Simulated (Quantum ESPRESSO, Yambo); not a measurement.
# SnO2 (Cassiterite): the gap under hydrostatic strain, part 2 of 2

Aim: the gap of SnO2 (Cassiterite) under hydrostatic strain, by PBE and G0W0.

Quantum ESPRESSO 7.5 and Yambo 5.3.0; PBE and many-body steps on it, plane waves. Known limits of the many-body steps: not at the basis limit; no spin-orbit coupling; coarse k mesh.

So far. Step 6 (G0W0, strain -1 %): The gap on the mesh goes from 1.65 eV to 3.21 eV, a correction of +1.56 eV.

### 7. G0W0, strain +1 %

Level of this step: G0W0 on PBE, plane waves, norm-conserving pseudopotentials (Yambo).

The cell differs from the one that the last finished run ended in (a 4.691 → 4.785 Å, b 4.691 → 4.785 Å, c 3.155 → 3.218 Å).

gw3.in

```
HF_and_locXC
gw0
dyson
ppa
em1d
rim_cut
RandQpts= 1000000
RandGvec= 1 RL
EXXRLvcs= 84 Ry
VXCRLvcs= 336 Ry
Chimod= "HARTREE"
% BndsRnXp
 1 | 196 |
%
NGsBlkXp= 523 RL
% LongDrXp
 1 | 1 | 1 |
%
% GbndRnge
 1 | 196 |
%
DysSolver= "n"
ExtendOut
PPAPntXp= 27.21138 eV
% QPkrange
 1 | 1 | 33 | 36 |
%
```

Run with:

```console
> OMP_NUM_THREADS=2 mpirun -n 4 yambo -F gw3.in -J gw3 -C gw3 > gw3.log
```

What it wrote:

```text
 Yambo, version 5.3.0

 [02] CORE Variables Setup
 =========================

  [... cell, symmetries and grids as in the set-up ...]

  [02.05] Energies & Occupations
  ==============================

  [X] === General ===
  [X] Electronic Temperature                        :  0.000000  0.000000 [eV K]
  [X] Bosonic    Temperature                        :  0.000000  0.000000 [eV K]
  [X] Finite Temperature mode                       : no
  [X] El. density                                   :  0.92266E+24 [cm-3]
[...]
Sx RL components                                 :   6505

   QP @ state[ 1 ] K range                          :  1  1
   QP @ state[ 1 ] b range                          :   33   36
   GF energies kind                                 : Perdew, Burke & Ernzerhof(X)+Perdew, Burke & Ernzerhof(C)
   GF WF`s kind                                     : Perdew, Burke & Ernzerhof(X)+Perdew, Burke & Ernzerhof(C)
   Xs energies kind                                 : Perdew, Burke & Ernzerhof(X)+Perdew, Burke & Ernzerhof(C)
   Xs WF`s kind                                     : Perdew, Burke & Ernzerhof(X)+Perdew, Burke & Ernzerhof(C)

 [11] Game Over & Game summary
```

This step gave:

- G0W0 gap on the points computed: 2.290 eV
- starting gap on the mesh: 0.9447 eV
- k of the valence top: 0, 0, 0
- k of the conduction bottom: 0, 0, 0
- least direct G0W0 gap on the computed points: 2.290 eV

The gap on the mesh goes from 0.94 eV to 2.29 eV, a correction of +1.34 eV.

Again on this cell's own states.

### 8. G0W0, strain -2 %

The cell differs from the one that the last finished run ended in (a 4.785 → 4.643 Å, b 4.785 → 4.643 Å, c 3.218 → 3.123 Å).

gw4.in

```
HF_and_locXC
gw0
dyson
ppa
em1d
rim_cut
RandQpts= 1000000
RandGvec= 1 RL
EXXRLvcs= 84 Ry
VXCRLvcs= 336 Ry
Chimod= "HARTREE"
% BndsRnXp
 1 | 196 |
%
NGsBlkXp= 523 RL
% LongDrXp
 1 | 1 | 1 |
%
% GbndRnge
 1 | 196 |
%
DysSolver= "n"
ExtendOut
PPAPntXp= 27.21138 eV
% QPkrange
 1 | 1 | 33 | 36 |
%
```

Run with:

```console
> OMP_NUM_THREADS=2 mpirun -n 4 yambo -F gw4.in -J gw4 -C gw4 > gw4.log
```

What it wrote:

```text
 Yambo, version 5.3.0

 [02] CORE Variables Setup
 =========================

  [... cell, symmetries and grids as in the set-up ...]

  [02.05] Energies & Occupations
  ==============================

  [X] === General ===
  [X] Electronic Temperature                        :  0.000000  0.000000 [eV K]
  [X] Bosonic    Temperature                        :  0.000000  0.000000 [eV K]
  [X] Finite Temperature mode                       : no
  [X] El. density                                   :  0.10100E+25 [cm-3]
[...]
Sx RL components                                 :   5885

   QP @ state[ 1 ] K range                          :  1  1
   QP @ state[ 1 ] b range                          :   33   36
   GF energies kind                                 : Perdew, Burke & Ernzerhof(X)+Perdew, Burke & Ernzerhof(C)
   GF WF`s kind                                     : Perdew, Burke & Ernzerhof(X)+Perdew, Burke & Ernzerhof(C)
   Xs energies kind                                 : Perdew, Burke & Ernzerhof(X)+Perdew, Burke & Ernzerhof(C)
   Xs WF`s kind                                     : Perdew, Burke & Ernzerhof(X)+Perdew, Burke & Ernzerhof(C)

 [11] Game Over & Game summary
```

Numbers from this step:

```yaml
g0w0_gap_on_the_points_computed: 3.691 eV
starting_gap_on_the_mesh: 2.029 eV
k_of_the_valence_top: 0, 0, 0
k_of_the_conduction_bottom: 0, 0, 0
least_direct_g0w0_gap_on_the_computed_points: 3.691 eV
```

The gap on the mesh goes from 2.03 eV to 3.69 eV, a correction of +1.66 eV.

Again on this cell's own states.

### 9. G0W0, strain +2 %

The cell differs from the one that the last finished run ended in (a 4.643 → 4.833 Å, b 4.643 → 4.833 Å, c 3.123 → 3.250 Å).

gw5.in

```
HF_and_locXC
gw0
dyson
ppa
em1d
rim_cut
RandQpts= 1000000
RandGvec= 1 RL
EXXRLvcs= 84 Ry
VXCRLvcs= 336 Ry
Chimod= "HARTREE"
% BndsRnXp
 1 | 196 |
%
NGsBlkXp= 523 RL
% LongDrXp
 1 | 1 | 1 |
%
% GbndRnge
 1 | 196 |
%
DysSolver= "n"
ExtendOut
PPAPntXp= 27.21138 eV
% QPkrange
 1 | 1 | 33 | 36 |
%
```

Run with:

```console
> OMP_NUM_THREADS=2 mpirun -n 4 yambo -F gw5.in -J gw5 -C gw5 > gw5.log
```

What it wrote:

```text
 Yambo, version 5.3.0

 [02] CORE Variables Setup
 =========================

  [... cell, symmetries and grids as in the set-up ...]

  [02.05] Energies & Occupations
  ==============================

  [X] === General ===
  [X] Electronic Temperature                        :  0.000000  0.000000 [eV K]
  [X] Bosonic    Temperature                        :  0.000000  0.000000 [eV K]
  [X] Finite Temperature mode                       : no
  [X] El. density                                   :  0.89579E+24 [cm-3]
[...]
Sx RL components                                 :   6601

   QP @ state[ 1 ] K range                          :  1  1
   QP @ state[ 1 ] b range                          :   33   36
   GF energies kind                                 : Perdew, Burke & Ernzerhof(X)+Perdew, Burke & Ernzerhof(C)
   GF WF`s kind                                     : Perdew, Burke & Ernzerhof(X)+Perdew, Burke & Ernzerhof(C)
   Xs energies kind                                 : Perdew, Burke & Ernzerhof(X)+Perdew, Burke & Ernzerhof(C)
   Xs WF`s kind                                     : Perdew, Burke & Ernzerhof(X)+Perdew, Burke & Ernzerhof(C)

 [11] Game Over & Game summary
```

Numbers from this step:

| Quantity | Value |
| --- | --- |
| G0W0 gap on the points computed | 1.836 eV |
| starting gap on the mesh | 0.6183 eV |
| k of the valence top | 0, 0, 0 |
| k of the conduction bottom | 0, 0, 0 |
| least direct G0W0 gap on the computed points | 1.836 eV |

The gap on the mesh goes from 0.62 eV to 1.84 eV, a correction of +1.22 eV.

Again on this cell's own states.

### 10. The series

One mesh (4×4×4), Godby-Needs plasmon pole, 196 bands in every cell; hydrostatic strain per length. Fractional positions are the same in all cells, though this structure has free coordinates, so these are clamped-ion slopes.

```csv
strain (%),PBE gap (eV),G0W0 gap (eV),least direct G0W0 gap (eV),G0W0 edges
-2,2.029,3.691,3.691,Γ to Γ
-1,1.650,3.215,3.215,Γ to Γ
+0,1.289,2.748,2.748,Γ to Γ
+1,0.945,2.290,2.290,Γ to Γ
+2,0.618,1.836,1.836,Γ to Γ
```

### 11. Summary of results

| Quantity | Value |
| --- | --- |
| slope under compression | −370 (PBE) and −471 (G0W0) meV per % |
| slope under tension | −335 (PBE) and −456 (G0W0) meV per % |
| ions | clamped: fractional positions held |
| GW settings, unstrained cell | 4×4×4 mesh, 196 bands |
| known limits | not at the basis limit; no spin-orbit coupling; coarse k mesh |

On the side of compression the slopes of gap against strain are −370 (PBE) and −471 (G0W0) meV per %. On the side of tension the slopes of gap against strain are −335 (PBE) and −456 (G0W0) meV per %. One line through all points gives volume deformation potentials of -11.76 eV (PBE) and -15.45 eV (G0W0). Gaps are read on the mesh, so a valley between its points is missed. Bands and cutoff are finite, so the gap is not at the basis limit. The miss can reach some tenths of an eV and take either sign; the mesh is an error of its own. In the G0W0 run levels were corrected at 1 k point alone, so a gap called «on the mesh» is the least over those, and an edge elsewhere would be missed. The 4×4×4 mesh is coarse for this cell, which bears on the long-range parts of exchange and screening. The many-body steps are scalar-relativistic: spin-orbit coupling is not in them.

[Paths, hosts, dates, memory and timing lines, banners, echoed tables and standing remarks are left out of the program output.]

[Logs are printed without paths, hosts, clocks, repeated set-up lines and the standing remarks that a program may print on its own settings, such as how far it seeks lower states.]

[Runs of the session that timed out or met a known fault of the program may be left out.]

[Hosts, paths, dates, database ids (printed as entryN), source tags and the programs' standing remarks are cut or masked in the printed files.]
